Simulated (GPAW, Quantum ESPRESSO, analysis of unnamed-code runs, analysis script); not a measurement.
# Where Al_i (8-fold void) puts its levels in Al2O3 (R-3c) (Quantum ESPRESSO)

At which Fermi levels does Al_i (8-fold void) in Al2O3 (R-3c) change its charge? Model: a cell of 80 host atoms with 1 Al put in.

Method: Quantum ESPRESSO plane-wave DFT, PBEsol, GBRV 1.5 PBEsol potentials, in Quantum ESPRESSO 7.5.

### 1. The structure

The cell holds 81 atoms: 33 Al and 48 O. Its edges and angles: a = 10.292 Å, b = 10.292 Å, c = 10.292 Å, α = 55.4°, β = 55.4°, γ = 55.4°. It derives from Al2O3 (space group R-3c). Nearest the centre at fractional (0.495, 0.496, 0.009): Al81 at 0.00 Å, Al63 at 1.93 Å, Al12 at 1.93 Å, O47 at 1.93 Å, O10 at 1.93 Å, O59 at 1.99 Å, O28 at 1.99 Å, O75 at 2.04 Å.

As a file:

```xyz
81
Lattice="4.7800 2.7597 8.6863 -4.7800 2.7597 8.6863 0.0000 -5.5194 8.6863" Properties=species:S:1:pos:R:3 pbc="T T T"
Al    0.0000    0.0000    8.4418
Al    0.0000    0.0000   11.1023
Al    0.0000    0.0000    1.9271
Al    0.0000    0.0000    4.5876
O     0.9281   -1.3799    5.4289
O     1.6590    0.1138    7.6005
O    -1.6590   -0.1138    5.4289
O     0.7310    1.4937    5.4289
O    -0.7310   -1.4937    7.6005
O    -0.9281    1.3799    7.6005
Al    0.0000   -2.7597   12.7850
Al    0.0000   -2.7597   15.4455
Al    0.0000   -2.7597    6.2703
Al    0.0000   -2.7597    8.9307
O     0.9281   -4.1396    9.7721
O     1.6590   -2.6459   11.9436
O    -1.6590   -2.8735    9.7721
O     0.7310   -1.2661    9.7721
O    -0.7310   -4.2534   11.9436
O    -0.9281   -1.3799   11.9436
Al   -2.3900    1.3799   12.7850
Al   -2.3900    1.3799   15.4455
Al   -2.3900    1.3799    6.2703
Al   -2.3900    1.3799    8.9307
O    -1.4619    0.0000    9.7721
O    -0.7310    1.4937   11.9436
O    -4.0490    1.2661    9.7721
O    -1.6590    2.8735    9.7721
O    -3.1210   -0.1138   11.9436
O    -3.3181    2.7597   11.9436
Al   -2.3900   -1.3799   17.1281
Al   -2.3900   -1.3799   19.7886
Al   -2.3900   -1.3799   10.6134
Al   -2.3900   -1.3799   13.2739
O    -1.4619   -2.7597   14.1152
O    -0.7310   -1.2661   16.2868
O    -4.0490   -1.4937   14.1152
O    -1.6590    0.1138   14.1152
O    -3.1210   -2.8735   16.2868
O    -3.3181    0.0000   16.2868
Al    2.3900    1.3799   12.7850
Al    2.3900    1.3799   15.4455
Al    2.3900    1.3799    6.2703
Al    2.3900    1.3799    8.9307
O     3.3181    0.0000    9.7721
O     4.0490    1.4937   11.9436
O     0.7310    1.2661    9.7721
O     3.1210    2.8735    9.7721
O     1.6590   -0.1138   11.9436
O     1.4619    2.7597   11.9436
Al    2.3900   -1.3799   17.1281
Al    2.3900   -1.3799   19.7886
Al    2.3900   -1.3799   10.6134
Al    2.3900   -1.3799   13.2739
O     3.3181   -2.7597   14.1152
O     4.0490   -1.2661   16.2868
O     0.7310   -1.4937   14.1152
O     3.1210    0.1138   14.1152
O     1.6590   -2.8735   16.2868
O     1.4619    0.0000   16.2868
Al    0.0000    2.7597   17.1281
Al    0.0000    2.7597   19.7886
Al    0.0000    2.7597   10.6134
Al    0.0000    2.7597   13.2739
O     0.9281    1.3799   14.1152
O     1.6590    2.8735   16.2868
O    -1.6590    2.6459   14.1152
O     0.7310    4.2534   14.1152
O    -0.7310    1.2661   16.2868
O    -0.9281    4.1396   16.2868
Al    0.0000    0.0000   21.4713
Al    0.0000    0.0000   24.1317
Al    0.0000    0.0000   14.9565
Al    0.0000    0.0000   17.6170
O     0.9281   -1.3799   18.4584
O     1.6590    0.1138   20.6299
O    -1.6590   -0.1138   18.4584
O     0.7310    1.4937   18.4584
O    -0.7310   -1.4937   20.6299
O    -0.9281    1.3799   20.6299
Al   -0.0052    2.6833    8.6863
```

The host's dielectric constants go in as inputs: (3.30, 3.30, 3.26) along x, y and z for the electrons alone, (9.71, 9.71, 11.85) along x, y and z with the ions, from a response run on this crystal (DFPT, PBEsol, ph.x of Quantum ESPRESSO) at that run's own cell.

The cell's shortest repeat is 9.6 Å.

### 2. Quantum ESPRESSO: the charge states

Each charge needs its own total energy at its own relaxed structure. The first state starts from small random displacements of the atoms near the defect, and the others from the structure of a charge already relaxed. A uniform background keeps charged cells neutral.

Method: Quantum ESPRESSO plane-wave DFT, PBEsol, GBRV 1.5 PBEsol potentials. One state in full; the table below says how the others differ.

Contents of pw.in:

```
&CONTROL
  calculation = 'relax'
  prefix = 'pwscf'
  outdir = './tmp'
  pseudo_dir = './pseudo'
  tprnfor = .true.
  disk_io = 'low'
  nstep = 70
  forc_conv_thr = 0.00097
  etot_conv_thr = 0.0001
/
&SYSTEM
  ibrav = 0
  nat = 81
  ntyp = 2
  ecutwfc = 40
  ecutrho = 324
  nbnd = 197
  occupations = 'fixed'
  tot_charge = 1
  nosym = .true.
/
&ELECTRONS
  conv_thr = 8d-08
  electron_maxstep = 100
  mixing_beta = 0.5
/
&IONS
  ion_dynamics = 'bfgs'
/
ATOMIC_SPECIES
Al    26.9815 al_pbesol_v1.uspp.F.UPF
O     15.9990 o_pbesol_v1.2.uspp.F.UPF
CELL_PARAMETERS angstrom
   4.7799813494    2.7597235716    8.6862846280
  -4.7799813494    2.7597235716    8.6862846280
   0.0000000000   -5.5194471434    8.6862846280
ATOMIC_POSITIONS crystal
Al     0.3268955183    0.3252294749    0.3253995454
Al     0.4260475156    0.4260475156    0.4260475156
[... 7 atom lines left out ...]
O      0.2798647210    0.4752590133    0.1254290175
[... 1 atom line left out ...]
Al     0.4214674743    0.4272433686    0.9313073513
[... 11 atom lines left out ...]
Al     0.1714590891    0.6742840406    0.1778474555
[... 3 atom lines left out ...]
O      0.3722021111    0.7254534642    0.0236910750
[... 7 atom lines left out ...]
O      0.4717898581    0.6193614670    0.7824025274
[... 7 atom lines left out ...]
Al     0.6793192865    0.1722855401    0.1727456681
[... 2 atom lines left out ...]
O      0.5328024654    0.3694794610    0.2227199435
[... 11 atom lines left out ...]
O      0.6222913143    0.2834543028    0.9681756112
[... 3 atom lines left out ...]
Al     0.5797607545    0.5728274564    0.0730568114
[... 11 atom lines left out ...]
O      0.7240776653    0.5306756955    0.8759119040
[... 5 atom lines left out ...]
Al     0.4940676616    0.4911462976    0.0099555979
K_POINTS crystal
1
0.25 0.25 0.25 1.0
```

Contents of pp_potential.in:

```
&INPUTPP
  prefix = 'pwscf'
  outdir = './tmp'
  filplot = 'potential.dat'
  plot_num = 11
/
&PLOT
  nfile = 1
  filepp(1) = 'potential.dat'
  iflag = 3
  output_format = 6
  fileout = 'potential.cube'
/
```

On the command line:

```bash
$ OMP_NUM_THREADS=1 mpirun -n 4 pw.x -in pw.in > pw.out
$ OMP_NUM_THREADS=1 mpirun -n 4 pp.x -in pp_potential.in > pp_potential.out
```

Log:

```text
[shortened: banners, details of potentials and solvers, and blank lines are left out]
     one sub-group per band group will be used
     scalapack distributed-memory algorithm (size of sub-group:  2*  2 procs)
     bravais-lattice index     =            0
     lattice parameter (alat)  =      19.4482  a.u.
     unit-cell volume          =    4639.5269 (a.u.)^3
     number of atoms/cell      =           81
     number of atomic types    =            2
     number of electrons       =       386.00
     number of Kohn-Sham states=          197
     kinetic-energy cutoff     =      40.0000  Ry
     charge density cutoff     =     324.0000  Ry
     scf convergence threshold =      8.0E-08
     mixing beta               =       0.5000
     number of iterations used =            8  plain     mixing
     energy convergence thresh.=      1.0E-04
     force convergence thresh. =      9.7E-04
     Exchange-correlation= SLA  PW   PSX  PSC
                           (   1   4  10   8   0   0   0)
     nstep                     =           70
     crystal axes: (cart. coord. in units of alat)
               a(1) = (   0.464457   0.268155   0.844022 )
               a(2) = (  -0.464457   0.268155   0.844022 )
               a(3) = (   0.000000  -0.536309   0.844022 )
     PseudoPot. # 1 for Al read from file:
     al_pbesol_v1.uspp.F.UPF
     Pseudo is Ultrasoft + core correction, Zval =  3.0
[...]
PseudoPot. # 2 for O  read from file:
     o_pbesol_v1.2.uspp.F.UPF
     Pseudo is Ultrasoft + core correction, Zval =  6.0
[...]
atomic species   valence    mass     pseudopotential
     Al                3.00    26.98150     Al( 1.00)
[...]
Total force =     0.005656     Total SCF correction =     0.000025
[...]
number of scf cycles    =  17
     number of bfgs steps    =  16
     energy             old  =   -1778.1368491030 Ry
     energy             new  =   -1778.1369204577 Ry
     CASE: energy            _new < energy            _old
     new trust radius        =       0.0027397715 bohr
[...]
ATOMIC_POSITIONS (crystal)
Al               0.3181265221        0.3175121692        0.3328361327
[...]
Self-consistent Calculation
     iteration #  1     ecut=    40.00 Ry     beta= 0.50
     total energy              =   -1778.13695886 Ry
     estimated scf accuracy    <       0.00001880 Ry
     iteration #  2     ecut=    40.00 Ry     beta= 0.50
[...]
total energy              =   -1778.13696151 Ry
     estimated scf accuracy    <          8.0E-10 Ry
     iteration #  7     ecut=    40.00 Ry     beta= 0.50
[...]
k = 0.0000 0.0000 0.2962 ( 19818 PWs)   bands (ev):
   -11.6520 -11.0632 -10.6989 -10.5225 -10.5218 -10.4502 -10.3435 -10.2987
[...]
highest occupied, lowest unoccupied level (ev):    13.7690   15.2277
!    total energy              =   -1778.13696151 Ry
     estimated scf accuracy    <          6.6E-11 Ry
[...]
convergence has been achieved in   7 iterations
     Forces acting on atoms (cartesian axes, Ry/au):
     atom    1 type  1   force =    -0.00003490    0.00021985    0.00008366
[...]
Total force =     0.004168     Total SCF correction =     0.000018
[...]
bfgs converged in  18 scf cycles and  17 bfgs steps
[...]
End of BFGS Geometry Optimization
     Final energy             =   -1778.1369615127 Ry
[...]
ATOMIC_POSITIONS (crystal)
Al               0.3181265221        0.3175121692        0.3328361327
[...]
JOB DONE.
```

Run time: 18 min. Hardware: 4 MPI ranks of Arm Neoverse V2, shared host; peak memory 2.4 GiB.

The runs, on 4 MPI ranks of Arm Neoverse V2, shared host:

```tsv
charge	moment held (μB)	k-points	occupations	outcome	force calls	largest force component (eV/Å)	time
+1	no spin	one point at (¼, ¼, ¼)	fixed	converged	18	0.019	18 min
+3	no spin	one point at (¼, ¼, ¼)	fixed	converged	6	0.014	5 min
+2	1	one point at (¼, ¼, ¼)	fixed	converged	5	0.016	9.7 min
0	1	one point at (¼, ¼, ¼)	fixed	converged	6	0.022	12 min
```

### 3. Corrections and levels

A charged cell interacts with its periodic copies and the background. The energy of a point charge, screened by the host's static dielectric constant, removes the leading part. The potential at far atoms (Gaussian weight of 0.7 Å), less the host's and less the model's, gives a shift, which enters times the charge.

The host is the defect-free supercell at the same k-points; band edges come from the unit cell, dense mesh. Chemical potentials: Al (fcc) and O (O2 molecule), in the same program.

Quantum ESPRESSO, by state, in eV:

```tsv
charge	moment (μB)	energy over the host, electrons at the valence top	point-charge term	shift at far sites	its spread	correction
+1	0	-86.236	0.227	0.180	0.188	0.408
+3	0	-98.909	2.044	0.046	0.187	2.182
+2	1	-92.573	0.908	0.111	0.187	1.131
0	1	-78.504	0.000	0.246	0.185	0.000
```

Potentials at atomic sites for charge +1, some of the atoms:

```tsv
atom	distance from the model charge, at the starting site (Å)	potential less the host's (eV)	point-charge model (eV)
O10	1.822	-0.587	-0.321
O75	1.935	-0.582	-0.276
Al44	2.821	0.141	-0.058
O6	3.223	0.270	-0.013
Al2	3.632	0.282	0.013
O35	3.669	-0.056	0.005
Al52	3.721	0.281	0.019
O15	4.222	0.145	0.053
O27	4.448	0.076	0.064
O49	4.568	0.472	0.063
Al11	4.795	0.097	0.060
Al34	4.986	0.412	0.076
Al22	5.092	0.370	0.071
O67	5.290	-0.094	0.072
O19	5.349	-0.085	0.072
O80	5.404	0.331	0.092
```

Levels between the charges obtained, the lowest state of each, in eV from the valence top:

```tsv
level	corrected	uncorrected
(+3/+2)	5.284	6.335
(+2/+1)	5.614	6.337
(+1/0)	7.325	7.732
```

Limit set by the element alone; other compounds of these elements are not counted. Chemical potentials from the elements' reference states: Al 0.00 eV, O -5.17 eV. Formation energies (Al-rich), with the Fermi level at the valence top and at the conduction bottom (gap 5.99 eV):

```tsv
charge	at valence top (eV)	at conduction bottom (eV)	correction included (eV)
+3	-6.05	11.92	2.18
+2	-0.76	11.21	1.13
+1	4.85	10.84	0.41
0	12.18	12.18	0.00
```

```csv
Fermi level (eV),lowest formation energy (eV)
0.00,-6.05
0.54,-4.42
1.09,-2.78
1.63,-1.15
2.18,0.48
2.72,2.11
3.27,3.76
3.81,5.39
4.36,7.02
4.90,8.65
5.44,10.13
5.99,10.84
```

Limit set by the element alone; other compounds of these elements are not counted. Chemical potentials from the elements' reference states: O 0.00 eV, Al -7.75 eV. Formation energies (O-rich), with the Fermi level at the valence top and at the conduction bottom (gap 5.99 eV):

```tsv
charge	at valence top (eV)	at conduction bottom (eV)	correction included (eV)
+3	1.71	19.67	2.18
+2	6.99	18.97	1.13
+1	12.60	18.59	0.41
0	19.93	19.93	0.00
```

Fermi level (eV), lowest formation energy (eV) and a bar:
```
     0.00       1.71 
     0.54       3.34 ###
     1.09       4.97 ######
     1.63       6.60 #########
     2.18       8.23 ############
     2.72       9.86 ##############
     3.27      11.51 #################
     3.81      13.14 ####################
     4.36      14.77 #######################
     4.90      16.41 ##########################
     5.44      17.88 #############################
     5.99      18.59 ##############################
```

### 4. Outcome

```yaml
gap_of_the_host: 5.99 eV
formation_energy_at_charge_plus_3_fermi_level_at_the_valence_top_the_exchanged_atoms_from_their_elements: -6.05 eV
```

With Quantum ESPRESSO, Al_i (8-fold void) has (+3/+2) at 5.28 and (+2/+1) at 5.61 eV from the valence top, in doubt (see the remarks), in a gap of 5.99 eV (charges 0 to +3 were run). The largest correction, 2.182 eV at charge +3, is 2.044 eV from the point charge and 0.138 eV from the shift. Of the steps between neighbouring charges, (+1/0) (7.32 eV) lies outside the gap. Where such a step puts a carrier into a host band, it costs more at these k-points than at the band edge (no band-filling term is applied), and its value means little; where the carrier stays bound, the too small gap or a large relaxation puts the step outside. (+3/+2) stands at 5.28 eV corrected and at 6.09 eV with the shift of the neutral cell alone and (+2/+1) stands at 5.61 eV corrected and at 6.09 eV with the shift of the neutral cell alone; the second value is within 0.25 eV of a band edge or past it. The correction assumes a bound carrier. At charge +2 the farther half of the atoms holds 42 % of the site moments, so the unpaired carrier is spread over the cell. At charge 0, +1 and +2 the highest filled level, taken at these k-points, reaches the height of the host's conduction bottom or passes it, so a bound state there is at best a resonance with the band. The potential shift scatters over the far sites; times the charge that is up to 0.56 eV, a measure of how far the corrections hold. Under Al-rich conditions the lowest formation energy of the charges run is negative for Fermi levels from 0.00 to 2.02 eV. Where the chemical potentials rest on the O2 molecule, as in the limit rich in that element, it is taken at 0 K, with no correction of the binding and no zero-point energy. Keep in mind: one k-point off the zone centre stands for the whole zone; PBEsol makes the gap too small and tends to spread out bound carriers.

[Logs are printed without paths, hosts, clocks, repeated set-up lines and the standing remarks that a program may print on its own settings, such as how far it seeks lower states.]

[Hosts, paths, dates, database ids (printed as entryN), source tags and the programs' standing remarks are cut or masked in the printed files.]

[Where a table of states has a column of steps, it counts the stored structures, which are thinned; the runs took as many ionic steps or more.]

[For some hosts the program warned that the k-mesh of the response run may be too coarse for force constants and the static dielectric constant; such warnings are not shown here.]
